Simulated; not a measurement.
# Monolayer CuF2: surface electronic structure, part 2 of 3

How far below the vacuum do the levels of monolayer CuF2 lie, and where along the normal do they sit?

DFT, PBEsol+U, plane-wave PAW, default files, scalar-relativistic (the session's first sound run).

So far: The structure; Relaxation.

## Step 3: Layer-resolved bands, DOS and potential

The main run: bands along the zone's path, the projected DOS and the planar potential.

The input, input.yaml:

```yaml
crystal:
  lattice:
    - [3.7399336512, 0.0, 0.0]
    - [0.0, 3.7399336512, 0.0]
    - [0.0, 0.0, 15.0]
  atoms:
    - { symbol: Cu, position: [0.5, 0.5, 0.5], spin: 0.6 }
    - { symbol: F, position: [0.0, 0.5, 0.5] }
    - { symbol: F, position: [0.5, 0.0, 0.5] }
magnetization:
  spin_polarized: true
kpoints:
  mp_grid: { grid: [10, 10, 1] }
scf:
  occupations: { method: fermi_dirac, width: 0.05 }
  n_extra_bands: 8
hamiltonian:
  xc: pbesol
  pseudopotentials: { kind: paw }
  hubbard: [{ species: Cu, l: d, u_eff: 6 }]
output:
  forces: true
  write_potential: true
  volumetric_format: []
  efg: { contact_densities: true }
  dos:
    projected: true
    de: 0.05
    e_range: [-30, 12]
    method: { smearing: { sigma: 0.15, scheme: gaussian } }
  eigenstates:
    kpoints:
      - [0.5, 0.5, 0.0]
      - [0.475, 0.475, 0.0]
      - [0.45, 0.45, 0.0]
      - [0.425, 0.425, 0.0]
      - [0.4, 0.4, 0.0]
      - [0.375, 0.375, 0.0]
      # [... 40 more points ...]
      - [0.5, 0.42857143, 0.0]
      - [0.5, 0.46428571, 0.0]
    e_range: [-8.0, 4.0]
    unfold:
      supercell_matrix: [[1, 0, 0], [0, 1, 0], [0, 0, 1]]
      layers: { axis: 3, edges: [0.233333, 0.466667, 0.533333, 0.534, 0.766667] }
```

Run with:

```
$ dft run input.yaml --threads 2 --pin off --max-ram 4096MiB --backend cpu --events-out ev --progress --plain --runs-dir out
```

Numbers of over 12 decimals in the logs are rounded to 6 here.

Output:

```text
[...]
Crystal: 3 atoms, lattice volume = 209.807 Å³
Basis set: ecut = 420 eV, 4099 PW (Γ), exchange–correlation on 50×50×216 points (8 copies of the dense FFT grid, shifted against one another)
Bands: 25, of which v1, the nominal top of the filled ones, is band 17 counted from 1 (16 counted from 0)
Symmetry: 16 space group operations
[...]
k-points: 21 of 100
[...]
Starting moments: Σ|m| = 0.6 μB on 1 of 3 sites
[...]
SCF iter   1: F=—  HF=-8188.727365 eV  |F-HF|=—  |Δ(HF+E_count)|=         —  Δρ=4.01e-2 (↑4.01e-2 ↓3.57e-2)  dr2=9.69e0  dr2_m=7.93e-2  M=0.475 μB ∫|m|=0.497 μB  β_m=0.30  ethr=3.10e-3  ⟨swp⟩=6.0  Hψ=5107  notcnv=0  defer=1
[...]
SCF iter  18: F=-8187.024675 eV  HF=-8187.024675 eV  |F-HF|=1.65e-9  |Δ(HF+E_count)|=   7.07e-8  Δρ=1.69e-6 (↑1.64e-6 ↓1.69e-6)  dr2=6.83e-10  dr2_m=5.13e-9  M=1.000 μB ∫|m|=1.042 μB  ethr=4.13e-11  ⟨swp⟩=6.1  Hψ=5986  notcnv=0
SCF 1 converged in 18 iterations: F = -8187.024675 eV  dr2 = 6.83e-10
[...]
Symmetry: 8 space group operations
k-points: 27 of 100
[...]
SCF iter   1: F=—  HF=-8187.024675 eV  |F-HF|=—  |Δ(HF+E_count)|=         —  Δρ=1.69e-6 (↑1.64e-6 ↓1.69e-6)  dr2=6.83e-10  dr2_m=5.13e-9  M=1.000 μB ∫|m|=1.042 μB  ethr=2.07e-12  ⟨swp⟩=1.0  Hψ=6557  notcnv=0
[...]
an SCF along what the orbitals of the run's state read of its open shells (or to have them read: on a GPU, or by another smearing), with 8 of the crystal's symmetry operations given up (27 k-points in place of 21), reached no lower state that the run goes on to. This is no proof of a minimum
[...]
NSCF: frozen V_eff on 48 k-points
SCF converged after 18 iterations
Magnetization: 1.0000 μB (17.0000 up, 16.0000 down)
Absolute magnetization: 1.0259 μB (∫|ρ↑−ρ↓|, with the PAW one-centre terms)
[...]
Per-site moments (μB) at R_I (Å): [(0.792795, 0.77136131556), (0.086327, 0.77136131556), (0.086327, 0.77136131556)]
Free energy (F): -8187.024675 eV
[...]
Internal energy: -8187.024671 eV  (E = F + TS)
E sigma→0 (E₀):  -8187.024673 eV
Entropy (-TS):   -0.000005 eV (-0.002 meV/atom)
Fermi energy:    -4.400234 eV
[...]
--- PAW observables at the nuclei: V_zz in 10²¹ V/m², potentials from the cell's mean, atoms counted from 1 ---
  atom   1  Cu V_zz =   -16.283964   η = 0.0000   by run symmetry: allowed
            electrostatic potential = -3740.456356 V   contact ρ = 147240.095503 e/Å³   contact ρ_s (e/Å³): all electrons -0.419779, valence +2.231944
  atom   2  F  V_zz =   +17.690020   η = 0.2630   by run symmetry: allowed
[...]
atom   3  F  V_zz =   +17.690020   η = 0.2630   by run symmetry: allowed
[...]
--- Band table (eV; the first three rows and the last of 42) ---
  k-point 0 ↑: bands = [... 13 lower, -7.9124, -6.7846, -6.5600, -6.5600, -0.5172, 1.4391, 2.0163, 3.5107, ... 4 higher]
  k-point 1 ↑: bands = [... 13 lower, -7.8274, -6.7605, -6.6037, -6.5344, -0.3351, 1.5204, 2.1284, 3.5929, ... 4 higher]
  k-point 2 ↑: bands = [... 13 lower, -7.6418, -6.7185, -6.6852, -6.4667, 0.1720, 1.7597, 2.4630, 3.8341, ... 4 higher]
  k-point 20 ↓: bands = [... 13 lower, -6.1661, -6.1661, -5.7173, -1.3088, 3.1539, 4.4551, 5.7599, 5.7599, ... 4 higher]
Occupation matrices written to <dir>
```

Elapsed: 28 s, on 2 threads of Arm Neoverse V1, shared host; peak memory 0.76 GiB; 54 s of CPU time.

Reading the cycles: dr2 is the Hartree energy of the density residual (eV), the measure of convergence; HF is the Harris–Foulkes estimate of the energy, which meets the free energy F at convergence.

This step gave:

- free energy: -8187.0247 eV
- Fermi energy: -4.400 eV
- site moments: 0.7928, 0.08633, 0.08633 μB
- zero of energy: Fermi level
- share of occupied states in no projected shell: 0.0059 of the occupied states in the window
- DOS at the Fermi level: 2.00e-4 states/eV/cell

A(k,E), total, spin up over k along the path and E. Zero: Fermi level.

Ten even steps from '0' (0.0 eV⁻¹) to '9' (5.6 eV⁻¹), each cell a mean:
```
000000000000000000000000000000
000000000000000000000000000000
000000000000000000000000000000
000000000000000000000000000000
000000000000000000000000000000
000000000000000000000000000000
000000000000000000000000000000
210000000000000000000000000012
023100000000000000000000002320
320132000000000000000000021123
444431332100000012333445754444
457899756789998886432234246754
000012551000000001478885521000
000000013232323334420000000000
000000001200000230000000000000
333222323330003100000123322333
000000000136873333333200000000
000000012689888766555642000000
566566667534543543333345555555
000013553123122022333334510000
333333100210001200000000154333
323310012000000030000000002323
```
Columns: k along the path (Å⁻¹) from 0 to 2.87; rows upwards: E (eV) from -7.7 to 3.7.

A(k,E), total, spin dn over k along the path and E. Zero: Fermi level.

Ten even steps from '0' (0.0 eV⁻¹) to '9' (6.5 eV⁻¹), each cell a mean:
```
000000000000000000000000000000
222000000000000000000000000222
000120000000000000000000022000
000002100000000000000001200000
000000021000000000122221000000
000000001210000222100000000000
000000000012221000000000000000
000000000000000000000000000000
000000000000000000000000000000
322000000000000000000000001223
555554321111111223455544544555
223455556777666553100001455322
000000122000000013455454100000
000000000222222210000000000000
222222222100000022223222222222
000000000133333333322221000000
112222335799998432222234322211
655555555332323543222223455556
000001343200000135533332100000
222234200000000000022223322222
012220000000000000000000122210
220000000000000000000000000022
```
Columns: k along the path (Å⁻¹) from 0 to 2.87; rows upwards: E (eV) from -7.7 to 3.7.

A(k,E), top over k along the path and E. Zero: Fermi level.

Values in eV⁻¹, 12 rows by 16 columns, each cell a mean:
```
0.01 0.01 0.00 0.00 0.00 0.00 0.05 0.02 0.00 0.00 0.00 0.00 0.00 0.00 0.01 0.01
0.00 0.01 0.02 0.01 0.00 0.00 0.01 0.00 0.00 0.00 0.00 0.00 0.01 0.02 0.01 0.00
0.00 0.00 0.00 0.01 0.02 0.00 0.00 0.00 0.01 0.03 0.04 0.04 0.03 0.00 0.00 0.00
0.00 0.00 0.00 0.00 0.00 0.02 0.02 0.02 0.02 0.01 0.00 0.00 0.00 0.00 0.00 0.00
0.03 0.03 0.01 0.01 0.01 0.00 0.01 0.01 0.01 0.01 0.01 0.01 0.01 0.01 0.03 0.03
0.46 0.37 0.25 0.15 0.08 0.04 0.04 0.05 0.07 0.16 0.23 0.25 0.27 0.31 0.38 0.46
0.20 0.33 0.54 0.65 0.56 0.47 0.48 0.47 0.45 0.44 0.50 0.54 0.52 0.44 0.33 0.20
0.18 0.19 0.17 0.16 0.29 0.40 0.43 0.41 0.41 0.37 0.27 0.17 0.16 0.17 0.19 0.18
0.20 0.19 0.17 0.21 0.28 0.36 0.34 0.34 0.30 0.26 0.24 0.24 0.22 0.18 0.19 0.20
0.26 0.28 0.29 0.36 0.44 0.48 0.50 0.51 0.49 0.38 0.34 0.35 0.32 0.32 0.28 0.26
0.26 0.26 0.28 0.23 0.13 0.05 0.05 0.05 0.06 0.17 0.21 0.21 0.26 0.24 0.25 0.26
0.14 0.14 0.08 0.02 0.03 0.01 0.00 0.01 0.03 0.01 0.01 0.01 0.01 0.08 0.14 0.14
```
Columns: k along the path (Å⁻¹) from 0 to 2.87; rows upwards: E (eV) from -7.7 to 3.7.

A(k,E), middle over k along the path and E. Zero: Fermi level.

Values in eV⁻¹, 12 rows by 16 columns, each cell a mean:
```
1.0 0.5 0.0 0.0 0.0 0.0 0.0 0.0 0.0 0.0 0.0 0.0 0.0 0.0 0.4 1.0
0.1 0.5 1.0 0.3 0.0 0.0 0.0 0.0 0.0 0.0 0.0 0.0 0.2 0.8 0.5 0.1
0.0 0.0 0.0 0.6 0.9 0.1 0.0 0.0 0.3 0.8 0.9 0.9 0.7 0.1 0.0 0.0
0.1 0.0 0.0 0.0 0.1 0.9 0.9 1.0 0.7 0.1 0.1 0.0 0.0 0.0 0.0 0.1
1.1 1.0 0.3 0.1 0.1 0.1 0.1 0.1 0.1 0.1 0.1 0.1 0.1 0.1 1.0 1.1
4.1 3.5 3.1 2.2 1.4 0.6 0.7 0.8 1.1 2.0 2.6 2.7 3.0 3.9 3.6 4.2
2.4 3.2 4.4 5.0 4.3 4.6 4.6 4.4 4.0 3.5 3.5 3.9 4.0 3.5 3.2 2.4
0.7 0.8 0.7 0.8 1.8 1.4 1.3 1.3 1.7 1.9 1.5 0.9 0.8 0.7 0.8 0.7
0.8 0.8 0.9 1.3 2.1 3.4 3.4 3.4 2.9 2.7 2.5 2.4 1.9 1.1 0.8 0.8
2.3 2.5 2.6 3.3 4.6 5.7 6.1 6.1 5.6 3.8 3.1 3.2 2.7 2.8 2.6 2.3
2.5 2.6 3.6 3.9 2.6 1.7 2.0 1.8 1.4 2.9 3.4 3.4 4.1 3.3 2.5 2.5
2.6 2.6 1.4 0.5 0.9 0.4 0.1 0.2 0.9 0.2 0.1 0.1 0.2 1.4 2.6 2.6
```
Columns: k along the path (Å⁻¹) from 0 to 2.87; rows upwards: E (eV) from -7.7 to 3.7.

Peaks of A(k,E) at the labelled points: for each region the eleven nearest the zero at most, each over 6 % of that point's highest, and the highest may be left out; weight and spread sum the levels within three half widths or 0.3 eV, so near peaks share levels. Peaks of the spectral function, the first 40 of 99 rows:

| point | weight on | E (eV) | A (1/eV) | weight near the peak | rms spread of levels (eV) |
| --- | --- | --- | --- | --- | --- |
| M | total | -5.14 | 6.473 | 1 | 0 |
| M | total | -4.26 | 6.482 | 1 | 0 |
| M | total | -3.7 | 6.48 | 1 | 0 |
| M | total | -2.44 | 6.865 | 2 | 0.118 |
| M | total | -2.2 | 7.27 | 4 | 0.193 |
| M | total | -1.98 | 13.86 | 5 | 0.165 |
| M | total | -1.76 | 13.54 | 4 | 0.107 |
| M | total | -1.42 | 8.008 | 2 | 0.052 |
| M | total | -1.32 | 7.892 | 2 | 0.052 |
| M | total | -0.38 | 6.331 | 1 | 0 |
| M | total | 3.1 | 6.192 | 1 | 0 |
| M | top | -5.58 | 1.501 | 0.232 | 0 |
| M | top | -5.14 | 0.258 | 0.037 | 0 |
| M | top | -4.26 | 1.084 | 0.168 | 0 |
| M | top | -3.7 | 1.111 | 0.173 | 0 |
| M | top | -2.44 | 0.3 | 0.079 | 0.118 |
| M | top | -2.2 | 0.356 | 0.345 | 0.158 |
| M | top | -1.98 | 1.793 | 0.558 | 0.133 |
| M | top | -1.76 | 1.695 | 0.52 | 0.107 |
| M | top | -1.42 | 0.322 | 0.072 | 0.052 |
| M | top | -1.32 | 0.306 | 0.072 | 0.052 |
| M | top | -0.38 | 0.133 | 0.02 | 0 |
| M | middle | -5.14 | 5.929 | 0.922 | 0 |
| M | middle | -4.26 | 4.262 | 0.655 | 0 |
| M | middle | -3.7 | 4.205 | 0.647 | 0 |
| M | middle | -2.44 | 6.237 | 1.834 | 0.118 |
| M | middle | -2.2 | 6.527 | 3.283 | 0.194 |
| M | middle | -1.98 | 10.14 | 3.838 | 0.172 |
| M | middle | -1.76 | 10.01 | 2.919 | 0.107 |
| M | middle | -1.42 | 7.329 | 1.848 | 0.052 |
| M | middle | -1.32 | 7.245 | 1.848 | 0.052 |
| M | middle | -0.38 | 6.047 | 0.957 | 0 |
| M | middle | 3.1 | 6.041 | 0.976 | 0 |
| Γ | total | -4.98 | 19.33 | 7 | 0.123 |
| Γ | total | -4.92 | 18.81 | 7 | 0.123 |
| Γ | total | -4.74 | 14 | 6 | 0.109 |
| Γ | total | -4.42 | 7.062 | 1 | 0 |
| Γ | total | -3.5 | 8.445 | 2 | 0.04 |
| Γ | total | -3.44 | 8.462 | 2 | 0.04 |
| Γ | total | -2.38 | 8.775 | 4 | 0.095 |

The DOS has structure finer than the step of the table below, so its rows give means over 1 eV, whole bins alone (the curve runs from -24.2 to 10.1 eV). Peaks (eV: height): total -21.7: 6.29, -5.6: 6.29, -2.0: 7.60, 8.9: 4.04; F 2p -4.7: 1.98, -2.0: 6.75; Cu 3d -5.6: 5.31, -3.9: 1.58, -2.0: 0.783; Cu 4s 4.7: 0.511, 5.4: 0.495, 6.3: 0.567, 7.1: 0.501; Cu 4p* 7.4: 2.48, 8.9: 3.92.

* holds the states left over by the projection beside any projected weight of its own. The DOS by E, zero at the Fermi level; means over each step; values in states/eV/cell:

| E (eV) | total | F 2p | Cu 3d | Cu 4s | Cu 4p* | F 2s |
| --- | --- | --- | --- | --- | --- | --- |
| -23 | 0.00337 | 0 | 7.8e-5 | 4.4e-4 | 0 | 0.00284 |
| -22 | 3.22 | 0.00352 | 0.0724 | 0.146 | 0.00112 | 2.99 |
| -21 | 0.778 | 0.00109 | 0.0178 | 0.00226 | 3.0e-4 | 0.755 |
| -20 | 0 | 0 | 0 | 0 | 0 | 0 |
| -19 | 0 | 0 | 0 | 0 | 0 | 0 |
| -18 | 0 | 0 | 0 | 0 | 0 | 0 |
| -17 | 0 | 0 | 0 | 0 | 0 | 0 |
| -16 | 0 | 0 | 0 | 0 | 0 | 0 |
| -15 | 0 | 0 | 0 | 0 | 0 | 0 |
| -14 | 0 | 0 | 0 | 0 | 0 | 0 |
| -13 | 0 | 0 | 0 | 0 | 0 | 0 |
| -12 | 0 | 0 | 0 | 0 | 0 | 0 |
| -11 | 0 | 0 | 0 | 0 | 0 | 0 |
| -10 | 0 | 0 | 0 | 0 | 0 | 0 |
| -9 | 0.315 | 0.0872 | 0.221 | 0.00426 | 7.9e-4 | 0.00189 |
| -8 | 0.548 | 0.181 | 0.342 | 0.0132 | 0.00306 | 0.00893 |
| -7 | 1.43 | 0.556 | 0.810 | 0.0421 | 0.00898 | 0.0162 |
| -6 | 4.62 | 0.921 | 3.64 | 0.0179 | 0.0172 | 0.0171 |
| -5 | 3.39 | 1.26 | 2.09 | 0.0136 | 0.0245 | 0.00751 |
| -4 | 1.92 | 0.697 | 1.08 | 0.123 | 0.0206 | 0.00468 |
| -3 | 2.48 | 2.19 | 0.232 | 0.0193 | 0.0365 | 0.0108 |
| -2 | 5.83 | 5.17 | 0.596 | 0.0210 | 0.0399 | 0.00995 |
| -1 | 0.429 | 0.369 | 0.0547 | 7.2e-4 | 0.00257 | 0.00154 |
| 0 | 0.0517 | 0.0184 | 0.0315 | 3.8e-5 | 5.3e-4 | 0.00127 |
| 1 | 0.484 | 0.0546 | 0.391 | 0.0121 | 0.00691 | 0.0195 |
| 2 | 0.344 | 0.0806 | 0.246 | 0.00545 | 0.00435 | 0.00812 |
| 3 | 0.143 | 0.0473 | 0.0935 | 3.7e-4 | 0.00128 | 9.2e-4 |
| 4 | 0.194 | 0.00429 | 0.00139 | 0.150 | 0.0134 | 0.0250 |
| 5 | 0.458 | 0.0317 | 0.00448 | 0.333 | 0.0478 | 0.0414 |
| 6 | 1.16 | 0.0633 | 0.00729 | 0.383 | 0.674 | 0.0303 |
| 7 | 2.41 | 0.0772 | 0.00837 | 0.360 | 1.95 | 0.0193 |
| 8 | 1.94 | 0.0388 | 0.00326 | 0.168 | 1.72 | 0.00648 |
| 9 | 2.85 | 0.0232 | 0.00330 | 0.0604 | 2.76 | 0.00485 |

Simulated valence spectra by photon energy, shown to 13 eV, since a deeper line would dwarf them at some energies; the 100 % can be that line's tail at the edge; this run's widths, added to any smearing of the DOS itself: Gaussian 0.45 eV, Lorentzian 0.2 eV. Table of intensity by binding energy, zero at the Fermi level; values in % of the maximum within 13 eV:

| binding energy (eV) | 21.2 eV | 60 eV | 100 eV | 1486.7 eV | 8047.8 eV |
| --- | --- | --- | --- | --- | --- |
| -1.0 | 0.605 | 0.659 | 0.607 | 0.368 | 0.509 |
| -0.5 | 0.867 | 0.933 | 0.847 | 0.494 | 0.668 |
| 0.0 | 1.54 | 1.64 | 1.47 | 0.825 | 1.06 |
| 0.5 | 4.09 | 4.34 | 3.88 | 2.13 | 2.59 |
| 1.0 | 9.99 | 10.3 | 8.84 | 4.38 | 5.53 |
| 1.5 | 43.0 | 42.8 | 35.5 | 15.3 | 18.6 |
| 2.0 | 97.6 | 97.6 | 81.4 | 35.7 | 43.6 |
| 2.5 | 81.3 | 81.5 | 68.2 | 30.8 | 43.1 |
| 3.0 | 41.7 | 42.1 | 35.4 | 16.5 | 23.8 |
| 3.5 | 20.5 | 24.4 | 24.6 | 18.0 | 28.6 |
| 4.0 | 21.6 | 30.8 | 35.4 | 31.9 | 50.1 |
| 4.5 | 33.4 | 42.0 | 44.1 | 34.4 | 47.5 |
| 5.0 | 37.6 | 55.1 | 64.5 | 57.7 | 59.8 |
| 5.5 | 41.6 | 72.8 | 93.9 | 93.7 | 93.3 |
| 6.0 | 41.3 | 70.9 | 90.6 | 89.7 | 91.7 |
| 6.5 | 29.7 | 46.5 | 56.5 | 53.6 | 61.6 |
| 7.0 | 15.5 | 22.1 | 25.5 | 22.9 | 31.8 |
| 7.5 | 8.30 | 11.5 | 12.9 | 11.5 | 18.2 |
| 8.0 | 6.21 | 9.34 | 11.1 | 10.5 | 14.2 |
| 8.5 | 7.64 | 11.9 | 14.4 | 13.7 | 16.9 |
| 9.0 | 2.99 | 4.69 | 5.71 | 5.43 | 6.35 |
| 9.5 | 0.707 | 1.06 | 1.26 | 1.18 | 1.57 |
| 10.0 | 0.410 | 0.600 | 0.699 | 0.660 | 0.983 |
| 10.5 | 0.302 | 0.436 | 0.504 | 0.482 | 0.788 |
| 11.0 | 0.239 | 0.343 | 0.394 | 0.384 | 0.693 |
| 11.5 | - | 0.281 | 0.322 | 0.323 | 0.643 |
| 12.0 | - | 0.237 | 0.271 | 0.281 | 0.621 |
| 12.5 | - | 0.205 | 0.234 | 0.253 | 0.620 |

Maxima picked by a test of local sharpness, so broad peaks and shoulders can be missing; peaks within 0.45 eV of a curve's cut are left out. Valence peaks, by row:

| photon energy (eV) | binding energy (eV) | height (% of the maximum within 13 eV) | main shell | its share (%) |
| --- | --- | --- | --- | --- |
| 21.2 | 8.45 | 7.738 | F 2p | 53.4 |
| 21.2 | 5.75 | 44.08 | Cu 3d | 62.63 |
| 21.2 | 4.85 | 37.99 | F 2p | 68.37 |
| 21.2 | 2.1 | 100 | F 2p | 95.46 |
| 60 | 21.7 | 22.1 | F 2s | 93.03 |
| 60 | 8.45 | 12 | Cu 3d | 67.16 |
| 60 | 5.7 | 77.47 | Cu 3d | 80.06 |
| 60 | 2.1 | 100 | F 2p | 89.83 |
| 100 | 21.7 | 34.17 | F 2s | 93.81 |
| 100 | 8.45 | 14.5 | Cu 3d | 78.88 |
| 100 | 5.7 | 100 | Cu 3d | 88.06 |
| 100 | 2.1 | 83.4 | F 2p | 82.68 |
| 1487 | 21.7 | 165.2 | F 2s | 98.09 |
| 1487 | 8.45 | 13.79 | Cu 3d | 90.14 |
| 1487 | 5.7 | 100 | Cu 3d | 95.68 |
| 1487 | 2.1 | 36.66 | F 2p | 55.57 |
| 8048 | 21.7 | 1022 | F 2s | 97.94 |
| 8048 | 8.45 | 17.19 | Cu 3d | 67.67 |
| 8048 | 5.7 | 100 | Cu 3d | 89.55 |
| 8048 | 4.1 | 50.3 | Cu 3d | 51.95 |
| 8048 | 2.25 | 47.06 | F 2p | 50.09 |

From the Fermi level. Table of planar mean, electrostatic potential by z:

| z (Å) | planar mean, electrostatic potential (eV) |
| --- | --- |
| 0.00 | 6.34 |
| 0.42 | 6.34 |
| 0.83 | 6.34 |
| 1.25 | 6.34 |
| 1.67 | 6.34 |
| 1.94 | 6.34 |
| 2.36 | 6.34 |
| 2.78 | 6.34 |
| 3.19 | 6.34 |
| 3.61 | 6.34 |
| 4.03 | 6.34 |
| 4.44 | 6.34 |
| 4.86 | 6.33 |
| 5.28 | 6.32 |
| 5.56 | 6.30 |
| 5.97 | 6.16 |
| 6.39 | 5.60 |
| 6.81 | 2.39 |
| 7.22 | -8.51 |
| 7.64 | -10.8 |
| 8.06 | -1.10 |
| 8.47 | 5.08 |
| 8.89 | 6.06 |
| 9.31 | 6.27 |
| 9.58 | 6.31 |
| 10.00 | 6.33 |
| 10.42 | 6.34 |
| 10.83 | 6.34 |
| 11.25 | 6.34 |
| 11.67 | 6.34 |
| 12.08 | 6.34 |
| 12.50 | 6.34 |
| 12.92 | 6.34 |
| 13.19 | 6.34 |
| 13.61 | 6.34 |
| 14.03 | 6.34 |
| 14.44 | 6.34 |
| 14.86 | 6.34 |

The intensity has structure finer than the step of the table below, so its rows give means over 1 eV, whole bins alone (the curve runs from -24.2 to 1.43 eV). Peaks (eV: height): Cu L-alpha -5.7: 99.8; F K -4.7: 28.8, -2.1: 99.7; F K, E along x -4.7: 41.2, -2.2: 78.0; F K, E along y -4.7: 41.2, -2.2: 78.0; F K, E along z -2.1: 143.

Shapes are the site's partial DOS without matrix elements, which overweights lines from ligand s bands. Table of intensity by emission energy less the core level's binding energy, zero at the Fermi level; means over each step; values in % of the unpolarised maximum:

| emission energy less the core level's binding energy (eV) | Cu L-alpha | F K | F K, E along x | F K, E along y | F K, E along z |
| --- | --- | --- | --- | --- | --- |
| -23 | 0.346 | 0.0232 | 0.0252 | 0.0252 | 0.0192 |
| -22 | 1.60 | 0.0781 | 0.106 | 0.106 | 0.0213 |
| -21 | 0.887 | 0.0523 | 0.0666 | 0.0666 | 0.0237 |
| -20 | 0.233 | 0.0295 | 0.0310 | 0.0310 | 0.0266 |
| -19 | 0.183 | 0.0325 | 0.0337 | 0.0337 | 0.0300 |
| -18 | 0.191 | 0.0371 | 0.0385 | 0.0385 | 0.0342 |
| -17 | 0.216 | 0.0430 | 0.0448 | 0.0448 | 0.0393 |
| -16 | 0.254 | 0.0506 | 0.0531 | 0.0531 | 0.0456 |
| -15 | 0.310 | 0.0606 | 0.0641 | 0.0641 | 0.0536 |
| -14 | 0.391 | 0.0742 | 0.0793 | 0.0793 | 0.0640 |
| -13 | 0.514 | 0.0935 | 0.101 | 0.101 | 0.0778 |
| -12 | 0.714 | 0.123 | 0.136 | 0.136 | 0.0969 |
| -11 | 1.09 | 0.173 | 0.198 | 0.198 | 0.124 |
| -10 | 2.10 | 0.298 | 0.364 | 0.364 | 0.167 |
| -9 | 8.36 | 2.02 | 2.92 | 2.92 | 0.240 |
| -8 | 14.7 | 4.35 | 6.32 | 6.32 | 0.396 |
| -7 | 34.0 | 10.9 | 15.7 | 15.7 | 1.25 |
| -6 | 87.4 | 17.3 | 19.0 | 19.0 | 13.9 |
| -5 | 66.3 | 23.2 | 29.7 | 29.7 | 9.99 |
| -4 | 32.4 | 17.7 | 22.0 | 22.0 | 8.95 |
| -3 | 15.5 | 45.3 | 31.6 | 31.6 | 72.7 |
| -2 | 15.3 | 84.5 | 71.0 | 71.0 | 111 |
| -1 | 5.11 | 15.2 | 17.4 | 17.4 | 10.9 |
| 0 | 1.71 | 1.91 | 2.10 | 2.10 | 1.54 |

Window up to 10.1 eV. Shell moments, by row:

| element | shell | occupied states an atom | centre of occupied part (eV) | rms width of occupied part (eV) | centre up to the window's top (eV) | rms width up to the window's top (eV) |
| --- | --- | --- | --- | --- | --- | --- |
| Cu | 4s | 0.4043 | -11.1 | 8.427 | 2.501 | 8.168 |
| Cu | 4p* | 0.1557 | -3.994 | 2.394 | 8.074 | 2.046 |
| Cu | 3d | 9.165 | -5.546 | 2.181 | -4.969 | 2.896 |
| F | 2s | 1.913 | -21.39 | 2.368 | -20.35 | 5.653 |
| F | 2p | 5.721 | -3.313 | 1.792 | -3.018 | 2.38 |

The spectra weight each projected shell by its atomic cross section (Dirac–Hartree–Slater) and angular factor, for unpolarised light with the analyser at 54.7° from the beam. Broadening, on top of any smearing of the DOS itself: a Gaussian of 0.45 eV and a Lorentzian of 0.2 eV plus 0 times the binding energy (full widths), Fermi edge at 20 K. Each atom is damped by exp[−depth/(λ cos θ)], θ = 0° from the normal, λ from the universal curve. Curves are cut 10 eV under the photon energy, above any shell that the free atom's threshold puts out of reach, or at the lower edge of the window: 11.2 eV at 21.2 eV, 24.2 eV at 60 eV, 24.2 eV at 100 eV, 24.2 eV at 1486.7 eV and 24.2 eV at 8047.8 eV. A star in tables and legends marks shells that hold the states left over by the projection (0.6 % of the filled ones), a stand-in for orbitals that the files don't project on. Dipole terms alone, which is rough above 3 keV; no background, satellites or final-state effects.

How the area divides among the shells (%):

| shell | 21.2 eV | 60 eV | 100 eV | 1486.7 eV | 8047.8 eV |
| --- | --- | --- | --- | --- | --- |
| Cu 4s | 0.0 | 0.0 | 0.1 | 0.8 | 5.0 |
| Cu 3d | 23.7 | 40.3 | 53.1 | 51.2 | 15.5 |
| F 2s | 0.0 | 5.8 | 8.4 | 37.9 | 75.5 |
| F 2p | 76.2 | 53.8 | 38.4 | 10.1 | 3.9 |

[end of part 2 of 3]

[Logs are printed without paths, hosts, clocks, repeated set-up lines and the standing remarks that a program may print on its own settings, such as how far it seeks lower states.]

[Hosts, paths, dates, database ids (printed as entryN), source tags and the programs' standing remarks are cut or masked in the printed files.]

[Maps of the electrostatic potential energy from the program leave out the sawtooth potential of an applied field or a dipole correction, so their vacuum need not be flat; work functions include it.]
